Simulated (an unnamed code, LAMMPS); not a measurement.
## Liquid pyrrole at 320 K (80 atoms): a reference run and its variants

Density of this cell: 0.970 g/cm³. The cell holds 80 atoms: 32 C, 8 N and 40 H. Cell: a = 9.722 Å, b = 9.722 Å, c = 9.722 Å, α = 90.0°, β = 90.0°, γ = 90.0°. 8 pyrrole placed at random, at 0.97 g/cm³; overlaps pushed apart, then 10 ps at 470 K with MMFF94 bonds, angles, torsions, charges and radii (Halgren, J. Comput. Chem. 17, 490 (1996)) in harmonic and 12-6 forms. Snapshot after 20 ps at 320 K and fixed volume.

Geometry: as in the input.

Reference run: Kohn-Sham DFT, PBE+D3(BJ), PAW (set soft_2), plane waves (unnamed code), cutoff 420 eV, Γ point, fixed occupations.

```
r.m.s. force component                           : 0.8878 eV/Å
pressure                                         : 1.961 GPa
gap (highest filled to lowest empty level) : 4.019 eV
SCF cycles                                       : 9
time                                             : 4.3 s on 4 threads of Intel Xeon 6975P-C (Granite Rapids), shared host
```

**Question.** The same geometry is run again with each of these changes. How far do the results move, and how long does each run take?
- k-mesh 2×2×2
- own harder PAW set (870 eV)
- accuracy high
- charge +1 (smearing 0.025 eV, spin polarised)

Differences are against the plane-wave reference (Kohn-Sham DFT, PBE+D3(BJ), PAW (set soft_2), plane waves), whose r.m.s. force component is 0.888 eV/Å. Energies are set beside the reference only for runs with its functional, potentials and electron count. Times are for 4 threads of Intel Xeon 6975P-C (Granite Rapids), shared host. The reference's time includes ELF and grids, which some other runs skip.

```tsv
run	Δ force, r.m.s. (meV/Å)	share of r.m.s. force (%)	Δ energy (meV/atom)	Δ pressure (GPa)	Δ gap (eV)	cycles	time	host memory (GiB)
reference	-	-	-	-	-	9	4.3 s	0.97
k-mesh 2×2×2	10.2	1.15	-1.34	-0.0267	-0.0163	9	23 s	3.9
own harder PAW set (870 eV)	11.2	1.26	-	2.0e-4	0	12	12 s	2.1
accuracy high	0.02	0.0023	0	0	0	12	4.3 s	0.99
charge +1 (smearing 0.025 eV, spin polarised)	113	12.7	-	-	-	35	15 s	1.4
```

The change to own harder PAW set (870 eV) moves the forces by 11 meV/Å r.m.s. (1.3 %). Among numerical settings the force difference runs from 0.02 meV/Å (accuracy high) to 10 meV/Å (k-mesh 2×2×2). The tighter setting k-mesh 2×2×2 moves forces by 1.2 %, so the reference isn't converged in that respect. 

[Logs are printed without paths, hosts, clocks, repeated set-up lines and the standing remarks that a program may print on its own settings, such as how far it seeks lower states.]

[Hosts, paths, dates, database ids (printed as entryN), source tags and the programs' standing remarks are cut or masked in the printed files.]

[The MMFF94 radii named for the starting cell were scaled by 0.96; in molecules described by MMFF94, hydrogen bound to N, O or S took a small fixed 12-6 site in their place.]
